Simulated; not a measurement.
# GaAs (F-43m): optical mode 1 T2, moving along [110] against strain, fitted and tested on a withheld row

System: GaAs (F-43m), 1 Ga and 1 As in the cell. From the study “GaAs (F-43m): modes against uniaxial strain along [110]”.

Method: DFT PBE, scalar-relativistic, plane waves, PAW; PAW set soft_1. Settings shared by all rows: cutoff 420 eV, 12×12×12 k-mesh, Gaussian occupations, smearing width 0.02 eV. These are harmonic frequencies at zero temperature: anharmonic shifts, linewidths and thermal expansion are left out. Only the zone centre was solved, so an instability at another wavevector cannot show here.

Optical modes are counted from below at rest and tracked from member to member by their patterns, and modes that stay within 0.3 cm⁻¹ of each other stand once; labels, where given, are those at rest; the edges not held and the atoms are relaxed in each cell; all runs use 12×12×12 k points and Gaussian smearing of 0.02 eV.

Results; the value marked ? is withheld:

| strain (%) | optical mode 1 T2, moving along [110] (cm⁻¹) |
| --- | --- |
| -4 | 262.39 |
| -3 | 260.37 |
| -2 | 257.91 |
| -1 | 255.09 |
| 0 | 251.90 |
| 1 | ? |
| 2 | 243.79 |
| 3 | 239.62 |
| 4 | 235.38 |

Q: Fit the rows given and predict the optical mode 1 T2, moving along [110] at strain = 1 %.

**Law.** A mode that keeps its pattern shifts smoothly with strain, linearly at first; a cubic holds the slope and its change. In symbols, ω = c0 + c1 x + c2 x² + c3 x³, x in %, with optical mode 1 T2, moving along [110] in cm⁻¹.

**Fit.** Least squares on 8 rows gives c0 = 251.682, c1 = -3.5774, c2 = -0.17921 and c3 = 0.012655.

| strain (%) | computed | fit | computed − fit |
| --- | --- | --- | --- |
| -4 | 262.39 | 262.314 | 0.076 |
| -3 | 260.37 | 260.460 | -0.090 |
| -2 | 257.91 | 258.019 | -0.109 |
| -1 | 255.09 | 255.068 | 0.022 |
| 0 | 251.90 | 251.682 | 0.218 |
| 2 | 243.79 | 243.912 | -0.122 |
| 3 | 239.62 | 239.679 | -0.059 |
| 4 | 235.38 | 235.315 | 0.065 |

At zero strain the mode shifts by -3.58 cm⁻¹, or -1.42 %, for each percent of strain.

**Prediction.** At strain = 1 % the law predicts 247.938 cm⁻¹. The computed value is 248.20 cm⁻¹, 0.262 above the prediction (0.1 % of it). The row lies between fitted rows, so this is an interpolation. The miss is 2.4 times the rms residual of the fit, 0.110.

Wall times in the study that this comes from, which may hold more runs than are used here (PBE, GaAs, 2 atoms, k-mesh 12×12×12, cutoff 420 eV), all on 4 threads of Arm Neoverse V1, shared host:

| run | runs | wall time |
| --- | --- | --- |
| cell relaxation | 10 | 4.2 to 25 s each |
| DFPT phonons | 9 | 13 to 58 s each |

[Hosts, paths, dates, database ids (printed as entryN), source tags and the programs' standing remarks are cut or masked in the printed files.]
